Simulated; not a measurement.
**Optical spectrum of SiO2, level by level**

Settings are changed, step by step, from a base run on SiO2.

Program: an electronic-structure code. Level of theory: DFT, PBE, plane-wave PAW, default files, scalar-relativistic, independent-particle optical response without local fields. Results are calculated unless marked as measured.

### Step 1. The structure

It takes space group P3_221 (No. 154, trigonal). Conventional cell: a = 4.916 Å, b = 4.916 Å, c = 5.408 Å, α = 90.00°, β = 90.00°, γ = 120.00°. Nearest to Si lie 4 O at 1.61 Å. Nearest to O lie 2 Si at 1.61 Å. Farther neighbours and most contacts between anions are not listed.

As a file:

```cif
data_structure
_symmetry_space_group_name_H-M 'P3_221'
_symmetry_Int_Tables_number 154
_cell_length_a 4.9164
_cell_length_b 4.9164
_cell_length_c 5.4084
_cell_angle_alpha 90.000
_cell_angle_beta 90.000
_cell_angle_gamma 120.000
_cell_volume 113.21
loop_
_atom_site_label
_atom_site_type_symbol
_atom_site_symmetry_multiplicity
_atom_site_Wyckoff_symbol
_atom_site_fract_x
_atom_site_fract_y
_atom_site_fract_z
_atom_site_occupancy
Si1 Si 3 a 0.53027 0.53027 0.00000 1
O1 O 6 c 0.58646 0.85404 0.88109 1
```

### Step 2. Spectrum

With the density converged, the vertical transitions are summed over the zone.

The input, input.yaml:

```yaml
crystal:
  lattice:
    - [4.91636, 0.0, 0.0]
    - [-2.45818, 4.2576926541, 0.0]
    - [0.0, 0.0, 5.4084]
  atoms:
    - { symbol: Si, position: [0.53027, 0.53027, 0.0] }
    - { symbol: Si, position: [0.0, 0.46973, 0.3333333333] }
    - { symbol: Si, position: [0.46973, 0.0, 0.6666666667] }
    - { symbol: O, position: [0.58646, 0.85404, 0.8810866667] }
    - { symbol: O, position: [0.14596, 0.73242, 0.5477533333] }
    - { symbol: O, position: [0.26758, 0.41354, 0.21442] }
    - { symbol: O, position: [0.85404, 0.58646, 0.1189133333] }
    - { symbol: O, position: [0.73242, 0.14596, 0.4522466667] }
    - { symbol: O, position: [0.41354, 0.26758, 0.78558] }
kpoints:
  mp_grid: { grid: [5, 5, 4] }
scf:
  occupations: { method: fixed }
hamiltonian:
  xc: pbe
  pseudopotentials: { kind: paw }
output:
  optics:
    e_range: [0, 14]
    de: 0.05
    sigma: 0.15
    nscf_kmesh: { grid: [6, 6, 4] }
    bands: { spectra_wanted_up_to: 14 }
```

Command:

```bash
dft run input.yaml --threads 4 --pin off --max-ram 8192MiB --backend cpu --events-out ev --progress --plain --runs-dir out
```

Numbers of over 12 decimals in the logs are rounded to 6 here.

The log of the run:

```text
[...]
Crystal: 9 atoms, lattice volume = 113.211 Å³
Basis set: ecut = 420 eV, 2209 PW (Γ)
Bands: 33, of which v1, the nominal top of the filled ones, is band 24 counted from 1 (23 counted from 0)
[...]
Space group: P3221 (ITA 154), of the structure as read, at distance tolerance 4.8e-5 Å
k-points: 17 of 100 (time reversal used)
[...]
preconditioner: auto → Resta (q_TF=auto, 2.365 Å⁻¹)  ε∞=3.0  [insulator: Δε(μ)=5.996 eV  Ē_g=17.033 eV  n_scr=22 (ndim 8)  ℏωp=24.2 eV  f_vac=0.113  ε∞_Penn≈3.0]
[...]
SCF 1 converged in 8 iterations: F = -5322.125737 eV  dr2 = 2.61e-12
[...]
SCF converged after 8 iterations
Free energy (F): -5322.125737 eV
[...]
Fermi energy:    2.522832 eV
[...]
(head of the table of spectra)
# eps_inf(xx yy zz) = 2.562776 2.562776 2.575321
# eps_inf_bands = all
# eps_inf_summed_bands(xx yy zz) = 2.442685 2.442685 2.456288
# eps_inf_completed(xx yy zz) = 2.562776 2.562776 2.575321
# k_sum = mesh_cells
# eps2_relative_error = 0.0007
# eps_inf_relative_error = 0.0052
# f_sum_n_eff(xx yy zz) = 25.296755 25.296755 25.344953 of n_electrons = 48.000000
# f_sum_n_eff_momentum_only(xx yy zz) = 27.543246 27.543246 27.611937
# n_bands = 57
# n_bands_set_by = photon_energy
# valid_up_to_ev = 22.315984
# evaluated_top_ev = 45.200000
# all_electron_strengths = true
# band_completion = completed
# lanczos_steps = 7
# wanted_up_to_ev = 14.000000
# change_inside_cells = 0.0003 (estimated)
```

The job ended after 26 s (4 threads of Intel Xeon Platinum 8488C (Sapphire Rapids), shared host; peak memory 1 GiB; 1.7 min of CPU time).

This step gave:

```
electronic dielectric constant ε∞, mean over x, y and z (by symmetry where fewer were run) : 2.567
absorption onset, first axis (α over 10⁴ cm⁻¹, or the direct gap if that lies higher)      : 7.324 eV
main peak of Im epsilon, first axis                                                        : 10.31 eV
least direct gap on the mesh                                                               : 6.304 eV
bands summed                                                                               : 57
spectra valid up to                                                                        : 22.32 eV
program's estimate of the k-sum error in Im epsilon                                        : 0.07 %
electrons in the f-sum                                                                     : 25.30
```

The Im ε has structure finer than the step of the table below, so its rows give means over 0.5 eV, whole bins alone (the curve runs from 0 to 14 eV). Peaks (eV: height): E ∥ x or y 10.30: 3.79, 12.30: 2.74; E ∥ z 9.90: 3.57, 10.90: 2.88, 11.85: 3.08, 12.90: 2.73.

The Im ε by photon energy; means over each step:

| photon energy (eV) | E ∥ x or y | E ∥ z |
| --- | --- | --- |
| 6.0 | 7.5e-5 | 0 |
| 6.5 | 0.00269 | 8.2e-4 |
| 7.0 | 0.0166 | 0.00743 |
| 7.5 | 0.199 | 0.208 |
| 8.0 | 0.592 | 0.621 |
| 8.5 | 0.876 | 0.922 |
| 9.0 | 1.36 | 1.60 |
| 9.5 | 2.44 | 3.34 |
| 10.0 | 3.25 | 3.30 |
| 10.5 | 3.54 | 2.41 |
| 11.0 | 2.92 | 2.66 |
| 11.5 | 2.36 | 2.27 |
| 12.0 | 2.54 | 2.77 |
| 12.5 | 2.59 | 2.37 |
| 13.0 | 2.27 | 2.54 |
| 13.5 | 2.29 | 2.01 |

### Step 3. Functional LDA

The cell stays as it is, so only the potential changes with the functional.

This step: DFT, LDA, plane-wave PAW, default files, scalar-relativistic, independent-particle optical response without local fields.

input.yaml: that of step 2 with these lines changed.

```diff
@@ -20,3 +20,3 @@
 hamiltonian:
-  xc: pbe
+  xc: lda
   pseudopotentials: { kind: paw }
```

The log of the run:

```text
[...]
Crystal: 9 atoms, lattice volume = 113.211 Å³
Basis set: ecut = 420 eV, 2209 PW (Γ)
Bands: 33, of which v1, the nominal top of the filled ones, is band 24 counted from 1 (23 counted from 0)
[...]
k-points: 17 of 100 (time reversal used)
[...]
SCF 1 converged in 9 iterations: F = -5168.151271 eV  dr2 = 6.20e-13
[...]
SCF converged after 9 iterations
Free energy (F): -5168.151271 eV
[...]
Fermi energy:    2.181976 eV
[...]
(head of the table of spectra)
# eps_inf(xx yy zz) = 2.626369 2.626369 2.639698
# eps_inf_bands = all
# eps_inf_summed_bands(xx yy zz) = 2.509517 2.509517 2.523939
# eps_inf_completed(xx yy zz) = 2.626369 2.626369 2.639698
# k_sum = mesh_cells
# eps2_relative_error = 0.0007
# eps_inf_relative_error = 0.0051
# f_sum_n_eff(xx yy zz) = 25.497388 25.497388 25.556449 of n_electrons = 48.000000
# f_sum_n_eff_momentum_only(xx yy zz) = 27.898241 27.898241 27.968013
# n_bands = 58
# n_bands_set_by = photon_energy
# valid_up_to_ev = 23.229900
# evaluated_top_ev = 44.900000
# all_electron_strengths = true
# band_completion = completed
# lanczos_steps = 7
# wanted_up_to_ev = 14.000000
# change_inside_cells = 0.0003 (estimated)
```

Elapsed: 34 s, on 4 threads; peak memory 0.99 GiB.

Numbers from this step:

| Property | Result |
| --- | --- |
| electronic dielectric constant ε∞, mean over x, y and z (by symmetry where fewer were run) | 2.631 |
| absorption onset, first axis (α over 10⁴ cm⁻¹, or the direct gap if that lies higher) | 7.099 eV |
| main peak of Im epsilon, first axis | 10.03 eV |
| least direct gap on the mesh | 6.069 eV |
| bands summed | 58 |
| spectra valid up to | 23.23 eV |
| electrons in the f-sum | 25.50 |

The runs together, line E ∥ x or y. The Im ε, E ∥ x or y by photon energy; read off at these points:

```
photon energy (eV)  base run  functional LDA
              5.50         0               0
              6.00         0          5.2e-4
              6.50   0.00266         0.00530
              7.00    0.0146          0.0359
              7.50     0.177           0.428
              8.00     0.595           0.745
              8.50     0.871            1.04
              9.00      1.31            1.96
              9.50      2.48            2.82
             10.00      3.25            4.03
             10.30      3.79            3.64
             10.50      3.50            3.42
             11.00      2.95            2.53
             11.50      2.38            2.35
             12.00      2.61            2.82
             12.30      2.74            2.57
             12.50      2.57            2.51
             13.00      2.24            2.23
             13.50      2.35            2.23
             14.00      2.18            2.46
```

ε∞ goes from 2.57 to 2.63, the least direct gap goes from 6.30 to 6.07 eV, the onset goes from 7.32 to 7.10 eV and the main peak goes from 10.3 to 10.0 eV, at 1.3 times the base run's time.

### Step 4. Functional r2SCAN

r2SCAN is a meta-GGA; through the kinetic-energy density it tends to open gaps somewhat over a GGA.

This step: DFT, r2SCAN, plane-wave PAW, default files, scalar-relativistic, independent-particle optical response without local fields.

input.yaml: that of step 3 with these lines changed.

```diff
@@ -20,3 +20,3 @@
 hamiltonian:
-  xc: lda
+  xc: r2scan
   pseudopotentials: { kind: paw }
```

The log of the run:

```text
[...]
Crystal: 9 atoms, lattice volume = 113.211 Å³
Basis set: ecut = 500 eV, 2869 PW (Γ), exchange–correlation on 144×144×160 points (64 copies of the dense FFT grid, shifted against one another)
Bands: 33, of which v1, the nominal top of the filled ones, is band 24 counted from 1 (23 counted from 0)
[...]
k-points: 17 of 100 (time reversal used)
[...]
SCF 1 converged in 9 iterations: F = -5340.286340 eV  dr2 = 6.92e-12
[...]
SCF converged after 9 iterations
Free energy (F): -5340.286340 eV
[...]
Fermi energy:    2.057514 eV
[...]
(head of the table of spectra)
# eps_inf(xx yy zz) = 2.413563 2.413563 2.424166
# eps_inf_bands = all
# eps_inf_summed_bands(xx yy zz) = 2.294291 2.294291 2.305970
# eps_inf_completed(xx yy zz) = 2.413563 2.413563 2.424166
# k_sum = mesh_cells
# eps2_relative_error = 0.0007
# eps_inf_relative_error = 0.0048
# f_sum_n_eff(xx yy zz) = 26.237161 26.237161 26.291879 of n_electrons = 48.000000
# f_sum_n_eff_momentum_only(xx yy zz) = 26.044015 26.044015 26.120098
# n_bands = 57
# n_bands_set_by = photon_energy
# valid_up_to_ev = 23.574842
# evaluated_top_ev = 47.450000
# all_electron_strengths = true
# band_completion = completed
# lanczos_steps = 8
# wanted_up_to_ev = 14.000000
# change_inside_cells = 0.0003 (estimated)
```

It took 46 s on 4 threads; peak memory 1.3 GiB; 3 min of CPU time.

Read-outs, printed or worked out from the files:

- electronic dielectric constant ε∞, mean over x, y and z (by symmetry where fewer were run): 2.417
- absorption onset, first axis (α over 10⁴ cm⁻¹, or the direct gap if that lies higher): 8.007 eV
- main peak of Im epsilon, first axis: 11.11 eV
- least direct gap on the mesh: 6.952 eV
- bands summed: 57
- spectra valid up to: 23.57 eV
- electrons in the f-sum: 26.24

The runs together, line E ∥ x or y. Im ε, E ∥ x or y against photon energy; read off at these points:

```
photon energy (eV)  base run  functional r2SCAN
              6.00         0                  0
              6.50   0.00266                  0
              7.00    0.0146            0.00110
              7.50     0.177            0.00553
              8.00     0.595             0.0435
              8.50     0.871              0.432
              9.00      1.31              0.672
              9.50      2.48              0.901
             10.00      3.25               1.42
             10.30      3.79               1.97
             10.50      3.50               2.26
             11.00      2.95               3.46
             11.10      2.68               3.55
             11.50      2.38               3.12
             12.00      2.61               2.59
             12.30      2.74               2.31
             12.50      2.57               2.18
             13.00      2.24               2.47
             13.50      2.35               2.21
             14.00      2.18               2.00
```

ε∞ goes from 2.57 to 2.42, the least direct gap goes from 6.30 to 6.95 eV, the onset goes from 7.32 to 8.01 eV and the main peak goes from 10.3 to 11.1 eV, at 1.8 times the base run's time.

### Step 5. Static response with local fields, r2SCAN

Perturbation theory gives the static response with local fields and the functional's kernel, and it needs no empty bands.

This step: DFT, r2SCAN, plane-wave PAW, default files, scalar-relativistic, static field response by perturbation theory with local fields.

input.yaml: that of step 4 with these lines changed.

```diff
@@ -22,8 +22,2 @@
   pseudopotentials: { kind: paw }
-output:
-  optics:
-    e_range: [0, 14]
-    de: 0.05
-    sigma: 0.15
-    nscf_kmesh: { grid: [6, 6, 4] }
-    bands: { spectra_wanted_up_to: 14 }
+dielectric: {}
```

The log of the run:

```text
[...]
Crystal: 9 atoms, lattice volume = 113.211 Å³
Basis set: ecut = 500 eV, 2869 PW (Γ), exchange–correlation on 144×144×192 points (64 copies of the dense FFT grid, shifted against one another)
Bands: 33, of which v1, the nominal top of the filled ones, is band 24 counted from 1 (23 counted from 0)
[...]
k-points: 51 of 100 (irreducible under 1 space group operation, time reversal used)
[...]
SCF 1 converged in 9 iterations: F = -5340.286340 eV  dr2 = 7.37e-12
[...]
DFPT response loops at Γ: preconditioner auto → none (the input reference at scf.mixing.eps_inf says where Resta's filter doesn't serve); β = 0.50; Broyden in place of MSR1
SCF converged after 9 iterations
Free energy (F): -5340.286340 eV
[...]
Fermi energy:    2.057514 eV
[...]
ε∞ (high-frequency dielectric tensor):
[...]
```

Wall time 46 s (4 threads); peak memory 1.8 GiB.

Read-outs, printed or worked out from the files:

* electronic dielectric constant ε∞, mean over x, y and z (by symmetry where fewer were run): 2.376

ε∞ with local fields:

```
2.37 0.00 0.00
0.00 2.37 0.00
0.00 0.00 2.39
```

Diagonal elements. Born, by row:

```
atom  Z*xx (e)  Z*yy (e)  Z*zz (e)
 Si1     3.497     3.181     3.451
 Si2     3.497     3.181     3.451
 Si3     3.023     3.655     3.451
  O4    -1.423    -1.916    -1.725
  O5    -1.331    -2.008    -1.725
  O6    -2.255    -1.084    -1.725
  O7    -2.255    -1.084    -1.725
  O8    -1.423    -1.916    -1.725
  O9    -1.331    -2.008    -1.725
```

The principal values of the ε∞ with local fields are 2.37, 2.37 and 2.39.

### Step 6. Runs side by side

Missteps, static runs and runs along another axis are left out of this table.

Times are for 4 threads of Intel Xeon Platinum 8488C (Sapphire Rapids), shared host. Results by setting:

```csv
no.,run,"electronic dielectric constant ε∞, mean over x, y and z (by symmetry where fewer were run)",least direct gap on the mesh (eV),"absorption onset, first axis (α over 10⁴ cm⁻¹, or the direct gap if that lies higher) (eV)","main peak of Im epsilon, first axis (eV)",time,memory (GiB)
1,spectrum,2.567,6.304,7.324,10.31,26 s,1.0
2,functional LDA,2.631,6.069,7.099,10.03,34 s,0.99
3,functional r2SCAN,2.417,6.952,8.007,11.11,46 s,1.3
```

### Step 7. What came out

- electronic dielectric constant ε∞, mean over x, y and z (by symmetry where fewer were run) (independent particles): 2.57
- absorption onset, first axis (α over 10⁴ cm⁻¹, or the direct gap if that lies higher): 7.32 eV
- main peak of Im epsilon, first axis: 10.3 eV
- electronic dielectric constant ε∞, mean over x, y and z (by symmetry where fewer were run) (static response with local fields, r2SCAN): 2.38

In words: ε∞ moves most in “functional r2SCAN” (-6 %) and “functional LDA” (+2 %). The absorption coefficient passes 10⁴ cm⁻¹ only at 7.32 eV, 1.02 eV above the least direct gap: the lowest transitions are weak or forbidden for this polarisation, or few states take part. Across the runs of step 6 the electronic dielectric constant ε∞, mean over x, y and z (by symmetry where fewer were run) runs from 2.42 (functional r2SCAN) to 2.63 (functional LDA), while the wall time spans a factor of 1.8. In the base spectrum excitons and phonon-assisted transitions are missing, and so are local fields; PBE gaps are as a rule too small, which pulls the onset down and ε∞ up. In the base run ε includes the program's bounded estimate of what the bands above those summed add.

[Logs are printed without paths, hosts, clocks, repeated set-up lines and the standing remarks that a program may print on its own settings, such as how far it seeks lower states.]

[Hosts, paths, dates, database ids (printed as entryN), source tags and the programs' standing remarks are cut or masked in the printed files.]
